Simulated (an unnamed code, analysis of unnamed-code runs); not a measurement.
# Ge_Se in monolayer GeSe: energy, spin and levels

We look for the structure, spin, formation energy and gap states of neutral Ge_Se in monolayer GeSe. Model: a cell of 36 host atoms with 1 Se taken out and 1 Ge put in.

Method: plane-wave PAW DFT, PBEsol; supercells relaxed in a periodic cell with vacuum, the primitive cell and the final single points with the Coulomb interaction cut along the normal, in the unnamed code.

The database entry behind the starting cell differs from later determinations by our own check (about 0.3 % short), so it need not match the best structure at ambient conditions.

**1. The structure**

The cell holds 36 atoms: 19 Ge and 17 Se. Its edges and angles: a = 12.212 Å, b = 11.827 Å, c = 32.000 Å, α = 90.0°, β = 90.0°, γ = 90.0°. It derives from GeSe (GeSe monolayer (from Pnma)), repeated 3×3×1. Vacuum lies along c. Nearest the centre at fractional (0.472, 0.500, 0.459): Ge20 at 0.00 Å, Ge18 at 2.50 Å, Ge21 at 2.66 Å, Ge17 at 2.66 Å, Ge33 at 3.02 Å, Ge29 at 3.02 Å, Se7 at 3.87 Å, Se3 at 3.87 Å.

As a file:

```xyz
36
Lattice="12.2122 0.0000 0.0000 0.0000 11.8269 0.0000 0.0000 0.0000 32.0000" Properties=species:S:1:pos:R:3
Ge   -0.0977    0.0000   14.8287
Ge    1.9376    1.9712   17.1713
Se    3.7248    3.9423   17.3190
Se    1.6894    1.9712   14.6810
Ge   -0.0977    3.9423   14.8287
Ge    1.9376    5.9135   17.1713
Se    3.7248    7.8846   17.3190
Se    1.6894    5.9135   14.6810
Ge   -0.0977    7.8846   14.8287
Ge    1.9376    9.8558   17.1713
Se    3.7248   11.8269   17.3190
Se    1.6894    9.8558   14.6810
Ge    3.9730    0.0000   14.8287
Ge    6.0083    1.9712   17.1713
Se    7.7955    3.9423   17.3190
Se    5.7601    1.9712   14.6810
Ge    3.9730    3.9423   14.8287
Ge    6.0083    5.9135   17.1713
Se    7.7955    7.8846   17.3190
Ge    5.7601    5.9135   14.6810
Ge    3.9730    7.8846   14.8287
Ge    6.0083    9.8558   17.1713
Se    7.7955   11.8269   17.3190
Se    5.7601    9.8558   14.6810
Ge    8.0437    0.0000   14.8287
Ge   10.0791    1.9712   17.1713
Se   11.8662    3.9423   17.3190
Se    9.8308    1.9712   14.6810
Ge    8.0437    3.9423   14.8287
Ge   10.0791    5.9135   17.1713
Se   11.8662    7.8846   17.3190
Se    9.8308    5.9135   14.6810
Ge    8.0437    7.8846   14.8287
Ge   10.0791    9.8558   17.1713
Se   11.8662   11.8269   17.3190
Se    9.8308    9.8558   14.6810
```

The cell's shortest repeat is 11.8 Å.

**2. The perfect sheet**

One layer is cut from the bulk crystal and relaxed, atoms and in-plane cell, with the Coulomb interaction cut along the normal so that the layer doesn't feel its images.

cell/input.yaml reads:

```yaml
crystal:
  lattice:
    - [4.38, 0.0, 0.0]
    - [0.0, 3.82, 0.0]
    - [0.0, 0.0, 26.78382]
  atoms:
    - { symbol: Ge, position: [0.0, 0.0, 0.4480317] }
    - { symbol: Ge, position: [0.5, 0.5, 0.5519683] }
    - { symbol: Se, position: [0.891, 1.0, 0.5410912] }
    - { symbol: Se, position: [0.391, 0.5, 0.4589088] }
  periodic: [true, true, false]
basis:
  ecutwfc: 420
  xc_grid: 2
hamiltonian:
  xc: pbesol
kpoints:
  mp_grid: { grid: [8, 9, 1] }
scf:
  occupations: { method: fermi_dirac, width: 0.02 }
  max_iter: 100
relax:
  f_tol: 0.005
  max_steps: 60
  cell: {}
output:
  forces: true
checkpoint:
  write: "../cell.run"
  compress: false
  write_wavefunctions: false
  write_every: 100000
```

Started as:

```bash
dft run input.yaml --threads 4 --pin off --max-ram 10362MiB --backend cpu --events-out ev --progress --plain --runs-dir out
```

Numbers of over 12 decimals in the logs are rounded to 6 here.

The log of the run:

```text
[... repeated set-up lines and file paths are left out, and long positions are rounded to six places ...]
Warning: crystal.periodic: the lattice vector that does not repeat stood 0.000° off the slab's normal, 26.784 Å along it as the deck builds it. [...]
crystal.periodic: the lattice vector that does not repeat stood 0.000° off the slab's normal, 26.784 Å along it as the deck builds it. [...]
Engine: dft, x86_64-unknown-linux-gnu
Pseudopotentials: kind: paw
Pseudopotential: Ge, paw, valence charge 14, recommended cutoff 420 eV (normal), Ge.paw
Pseudopotential: Se, paw, valence charge 16, recommended cutoff 420 eV (normal), Se.paw
Functional definition: PBEsol
  exchange = pbesol_x
  correlation = pbesol_c
Crystal: 4 atoms, lattice volume = 491.368 Å³
Basis set: ecut = 420 eV, 9685 PW (Γ), exchange–correlation on 60×54×400 points (8 copies of the dense FFT grid, shifted against one another)
Bands: 36, of which v1, the nominal top of the filled ones, is band 30 counted from 1 (29 counted from 0)
Symmetry: 4 space group operations
Space group: Pmn21 (ITA 31), of the structure as read, at distance tolerance 7.9e-5 Å
k-points: 25 of 72 (time reversal used)
Non-local potential: Ge, projectors of the file, l = 0: 2, l = 1: 2, l = 2: 3, l = 3: 1
Non-local potential: Se, projectors of the file, l = 0: 2, l = 1: 2, l = 2: 3, l = 3: 1
PAW form: soft (Blöchl's): semilocal exchange-correlation on the pseudo side does not see the compensation charge
PAW frozen core: Ge, regenerated for the run's functional, and the local potential with it (the file was generated under x = pbe(κ = 0.804, μ = 0.219515), c = pbe(β = 0.066725))
PAW frozen core: Se, regenerated for the run's functional, and the local potential with it (the file was generated under x = pbe(κ = 0.804, μ = 0.219515), c = pbe(β = 0.066725))
PAW one-centre angular grid: Ge, 590 points (default); XC on 64 Gauss nodes
PAW one-centre angular grid: Se, 590 points (default); XC on 64 Gauss nodes
Initial density: superposition of atomic densities (neutral atoms: chi_scale 0, normalization atom), corrected by the library's trained network
Initial wavefunctions: pseudopotential atomic-orbital guess
Functional: x = pbesol(κ = 0.804, μ = 0.123457), c = pbesol(β = 0.046)
SCF iter   1: F=—  HF=-19355.948997 eV  |F-HF|=—  |Δ(HF+E_count)|=         —  Δρ=1.12e-3  dr2=1.22e-2  ethr=1.77e-3  ⟨swp⟩=11.5  Hψ=4670  notcnv=0
preconditioner: auto → Resta (q_TF=auto, 1.922 Å⁻¹)  ε∞=1.7  [insulator: Δε(μ)=1.157 eV  Ē_g=8.950 eV  σ=0.020 eV  W_gap=1.00  n_scr=56 (ndim 8)  ℏωp=7.5 eV  f_vac=0.775  D(μ)=0.00/eV (n_scr^D=0)  ε∞_Penn≈1.7  vacuum switching on, ρ_ref=5.8e-3 e/Å³]
[...]
relax step   5: F+E_penalty+E_count = -19356.04923681 eV  Δ(F+E_penalty+E_count) = -2.773e-2 eV  max|allowed force component| = 3.657e-2 eV/Å  Δτ_max = 0.0478 Å  P = +0.099 N/m  Ω = 474.402 Å³  energy of the carried Pulay correction = +4.139e-4 eV  fix = [c, alpha, beta]  reactions: c +0.000 N/m  (5 SCF iters, dr2 threshold 4.00e-7 eV, accepted)
[...]
relax step   9: F+E_penalty+E_count = -19356.05586366 eV  Δ(F+E_penalty+E_count) = +5.262e-4 eV  max|allowed force component| = 1.931e-3 eV/Å  Δτ_max = 0.0000 Å  P = -0.002 N/m  Ω = 471.293 Å³  fix = [c, alpha, beta]  reactions: c +0.000 N/m  stress off target by 1.45e-2 N/m on what of the cell is left free  SCF on the basis re-selected at this cell (its energy is not comparable with the rows above)  (7 SCF iters)
basis re-selected at this cell: Δ(F+E_penalty+E_count) = +5.262e-4 eV, ΔP = +0.001 N/m vs the last step (what re-selecting the basis moved, of the pressure what is left beyond the Pulay correction that the steps carried, after the strain that the cell walked [...]
SCF converged after 7 iterations
Free energy (F): -19356.055864 eV
Harris-Foulkes:  -19356.055864 eV  (|F-HF|=1.12e-9)
Internal energy: -19356.055864 eV  (E = F + TS)
E sigma→0 (E₀):  -19356.055864 eV
Fermi energy:    -3.856376 eV
--- Per-component energies (eV) ---
  E_band       = -1828.852387
  E_kinetic    = 455.906272
  E_local      = -127254.227275  (includes V_loc(G=0)·N_el)
  E_nonlocal   = -353.857367
  E_hartree    = 62909.638011
  E_xc         = -355.801919
  E_vxc        = -324.066793  (∫ρ·V_xc dr)
  E_paw        = -7683.562491  (= ΣΔE_a)
  E_vpaw       = -171.882260  (= ΣTr[D̂ρ^β])
  E_aug_tail   = -0.000569  (compensation charges beyond the density's cutoff)
  E_ewald      = 52921.996701
  E_core_change = 3.852773  (= ΣΔE_core)
  E_smearing   = -0.000000  (= −TS)
  E_closure    = -0.000000  (closes the sum)
  Σ components = -19356.055864   (vs F -19356.055864, Δ=0.00e0)
--- Forces (eV/Å), atoms counted from 1 ---
  atom   1  Ge    -0.00005722    -0.00000000    -0.00193064
  atom   2  Ge    -0.00005722    -0.00000000     0.00193064
  atom   3  Se     0.00005708     0.00000000     0.00124507
  atom   4  Se     0.00005708     0.00000000    -0.00124507
  max |Σ_I F_I| component: 2.63e-7 eV/Å
--- 2D stress c σ (N/m, compression-positive) ---
        0.011108       0.000000       0.000000
        0.000000      -0.014502       0.000000
        0.000000       0.000000       0.000000
  P = ½ c Tr σ = -0.0017 N/m
--- Relaxed structure (8 steps of the walk, 8 accepted, 1 SCFs on fresh bases) ---
  F+E_penalty+E_count = -19356.05586366 eV   max|allowed force component| = 1.931e-3 eV/Å   (the final SCF, on the basis selected at the relaxed cell)
  cell:  # Å, volume = 471.2928 Å³
    - [4.070724, 0.0, 0.0]
    - [0.0, 3.942304, 0.0]
    - [0.0, 0.0, 29.367638371624]
  atoms:
    - { symbol: Ge, position: [-0.024011, 0, 0.416125] }
    - { symbol: Ge, position: [0.475989, 0.5, 0.495893] }
    - { symbol: Se, position: [0.915011, 1.0, 0.500922] }
    - { symbol: Se, position: [0.415011, 0.5, 0.411096] }
```

Wall time 37 s (4 threads of Intel Xeon 6975P-C (Granite Rapids), shared host); peak memory 1 GiB.

The in-plane vectors went from 4.380 and 3.820 Å, as in the bulk, to 4.071 and 3.942 Å; the layer is 2.64 Å thick between its outer atoms.

**3. Does the sheet stay flat and symmetric?**

The defect-free supercell is relaxed from atoms displaced by 0.08 Å at random. A buckling or a charge-density wave of the sheet itself would otherwise be counted to the defect.

pristine.relax/input.yaml reads:

```yaml
crystal:
  lattice:
    - [12.2121709967, 0.0, 0.0]
    - [0.0, 11.8269132088, 0.0]
    - [0.0, 0.0, 15.0]
  atoms:
    - { symbol: Ge, position: [-0.0080035047, 0.0, 0.4219139852] }
    - { symbol: Ge, position: [0.158663162, 0.1666666667, 0.5780860148] }
    - { symbol: Se, position: [0.3050035047, 0.3333333333, 0.5879325135] }
    - { symbol: Se, position: [0.138336838, 0.1666666667, 0.4120674865] }
[... 26 atom lines left out ...]
    - { symbol: Se, position: [0.9716701713, 0.6666666667, 0.5879325135] }
    - { symbol: Se, position: [0.8050035047, 0.5, 0.4120674865] }
    - { symbol: Ge, position: [0.658663162, 0.6666666667, 0.4219139852] }
    - { symbol: Ge, position: [0.8253298287, 0.8333333333, 0.5780860148] }
    - { symbol: Se, position: [0.9716701713, 1.0, 0.5879325135] }
    - { symbol: Se, position: [0.8050035047, 0.8333333333, 0.4120674865] }
basis:
  ecutwfc: 420
  xc_grid: 2
hamiltonian:
  xc: pbesol
kpoints:
  mp_grid: { grid: [1, 1, 1] }
scf:
  occupations: { method: fermi_dirac, width: 0.01 }
  max_iter: 100
output:
  forces: true
relax:
  f_tol: 0.015
  max_steps: 100
  random_displacement: { amplitude: 0.08, seed: 7654 }
```

The log of the run:

```text
[...]
Crystal: 36 atoms, lattice volume = 2166.484 Å³
Basis set: ecut = 420 eV, 42345 PW (Γ), exchange–correlation on 180×160×216 points (8 copies of the dense FFT grid, shifted against one another)
Bands: 324, of which v1, the nominal top of the filled ones, is band 270 counted from 1 (269 counted from 0)
Symmetry: 1 space group operations
k-points: 1
[...]
SCF iter   1: F=—  HF=-174204.484168 eV  |F-HF|=—  |Δ(HF+E_count)|=         —  Δρ=1.87e-3  dr2=2.47e-1  ethr=1.77e-3  ⟨swp⟩=6.0  Hψ=1150  notcnv=0  defer=21
[...]
SCF iter   8: F=-174204.416672 eV  HF=-174204.416670 eV  |F-HF|=1.57e-6  |Δ(HF+E_count)|=   1.26e-5  Δρ=5.81e-6  dr2=9.95e-7  ethr=1.04e-9  ⟨swp⟩=4.0  Hψ=941  notcnv=0
SCF 1 converged in 8 iterations: F = -174204.416672 eV  dr2 = 9.95e-7
[...]
- { symbol: Ge, position: [0.160747, 0.500738, 0.580420] }
    - { symbol: Se, position: [0.302877, 0.667540, 0.590801] }
    - { symbol: Se, position: [0.136120, 0.500916, 0.410568] }
    - { symbol: Ge, position: [-0.006053, 0.667437, 0.420805] }
    - { symbol: Ge, position: [0.160586, 0.834237, 0.580157] }
    - { symbol: Se, position: [0.302749, 1.000830, 0.590545] }
    - { symbol: Se, position: [0.136227, 0.833994, 0.410289] }
    - { symbol: Ge, position: [0.327351, 0.000753, 0.420651] }
    - { symbol: Ge, position: [0.494030, 0.167235, 0.580327] }
    - { symbol: Se, position: [0.636053, 0.334088, 0.590859] }
    - { symbol: Se, position: [0.469431, 0.167557, 0.410460] }
[...]
- { symbol: Ge, position: [0.660672, 0.334091, 0.420977] }
    - { symbol: Ge, position: [0.827170, 0.500664, 0.580434] }
    - { symbol: Se, position: [0.969298, 0.667535, 0.590667] }
    - { symbol: Se, position: [0.802803, 0.500776, 0.410560] }
    - { symbol: Ge, position: [0.660609, 0.667408, 0.420782] }
    - { symbol: Ge, position: [0.827252, 0.834118, 0.580161] }
    - { symbol: Se, position: [0.969535, 1.000752, 0.590370] }
    - { symbol: Se, position: [0.802701, 0.834211, 0.410293] }
[key lines of the parts left out:]
SCF converged after 7 iterations
Free energy (F): -174205.254570 eV
Fermi energy:    1.180125 eV
```

Elapsed: 23 s, on 4 threads; peak memory 2.4 GiB; 84 s of CPU time.

At the zone centre alone the symmetric supercell lies within 15 meV an atom of the primitive cell's dense mesh.

It ends 0.214 eV below the symmetric cell. The symmetric sheet was kept as the host all the same, so this gain is counted to the defect and the formation energies may be low by as much.

**4. Band edges against the vacuum level**

With the interaction cut along the normal, the potential far from the sheet is the zero of energy, so band edges and defect states of different cells share one scale, as long as a cell has no dipole along the normal.

host/input.yaml reads:

```yaml
crystal:
  lattice:
    - [4.0707236656, 0.0, 0.0]
    - [0.0, 3.9423044029, 0.0]
    - [0.0, 0.0, 32.0]
  atoms:
    - { symbol: Ge, position: [-0.024010514, 0.0, 0.4633971806] }
    - { symbol: Ge, position: [0.475989486, 0.5, 0.5366028194] }
    - { symbol: Se, position: [0.915010514, 1.0, 0.5412183657] }
    - { symbol: Se, position: [0.415010514, 0.5, 0.4587816343] }
  periodic: [true, true, false]
basis:
  ecutwfc: 420
  xc_grid: 2
hamiltonian:
  xc: pbesol
kpoints:
  mp_grid: { grid: [3, 3, 1] }
  band_path: { path: [VBM, CBM], npoints: 1 }
scf:
  occupations: { method: fixed }
  max_iter: 100
output:
  forces: true
  eigenvalues: true
  write_potential: true
  volumetric_format: npy
```

The log of the run:

```text
[...]
Crystal: 4 atoms, lattice volume = 513.537 Å³
Basis set: ecut = 420 eV, 10075 PW (Γ), exchange–correlation on 60×54×432 points (8 copies of the dense FFT grid, shifted against one another)
Bands: 36, of which v1, the nominal top of the filled ones, is band 30 counted from 1 (29 counted from 0)
Symmetry: 4 space group operations
[...]
k-points: 4 of 9 (time reversal used)
[...]
SCF iter   1: F=—  HF=-19356.126044 eV  |F-HF|=—  |Δ(HF+E_count)|=         —  Δρ=1.25e-3  dr2=2.82e-2  ethr=1.77e-3  ⟨swp⟩=7.0  Hψ=581  notcnv=0  defer=15
[...]
SCF iter   7: F=-19356.115632 eV  HF=-19356.115632 eV  |F-HF|=8.06e-8  |Δ(HF+E_count)|=   8.10e-7  Δρ=2.06e-6  dr2=1.94e-8  ethr=1.67e-10  ⟨swp⟩=27.2  Hψ=1598  notcnv=0
SCF 1 converged in 7 iterations: F = -19356.115632 eV  dr2 = 1.94e-8
  Residual-converged pass: ⟨swp⟩=1.0  Hψ=160  notcnv=0  max |occ|·‖R‖ = 6.8e-9 eV (tolerance 1.0e-8 eV)  dr2=1.94e-8  dr2_onsite=5.76e-9  max |Δocc| = 0.0e0
[...]
NSCF: frozen V_eff on 16 k-points
[...]
WARN: The input density's exchange-correlation potential varies sharply where the density is thin. Do not read a vacuum level from v_tot or v_xc, or from such a field of the output density. [...]
SCF converged after 7 iterations
Free energy (F): -19356.115632 eV
[...]
Internal energy: -19356.115632 eV  (E = F + TS)
E sigma→0 (E₀):  -19356.115632 eV
Fermi energy:    -4.581767 eV
[...]
--- Forces (eV/Å), atoms counted from 1 ---
  atom   1  Ge     0.11232582    -0.00000000    -0.28691505
  atom   2  Ge     0.11232582    -0.00000000     0.28691505
  atom   3  Se    -0.11232469     0.00000000     0.34737771
  atom   4  Se    -0.11232469     0.00000000    -0.34737771
  max |Σ_I F_I| component: 2.25e-6 eV/Å
--- Band table (eV) ---
[...]
[... further k-points left out ...]
  ° read free of the cell's end (the report's vacuum.weakly_bound_levels)
```

The job ended after 11 s (4 threads; peak memory 0.9 GiB).

Reading the cycles: dr2 is the Hartree energy of the density residual (eV), the measure of convergence; HF is the Harris–Foulkes estimate of the energy, which meets the free energy F at convergence.

The band edges were searched for over the zone, on the density of this mesh. The valence top lies 4.34 eV and the conduction bottom 3.49 eV below the vacuum level: a gap of 0.85 eV.

(Continued in part 2 of 3.)

[Logs are printed without paths, hosts, clocks, repeated set-up lines and the standing remarks that a program may print on its own settings, such as how far it seeks lower states.]

[Hosts, paths, dates, database ids (printed as entryN), source tags and the programs' standing remarks are cut or masked in the printed files.]

[Maps of the electrostatic potential energy from the unnamed code leave out the sawtooth potential of an applied field or a dipole correction, so their vacuum need not be flat.]
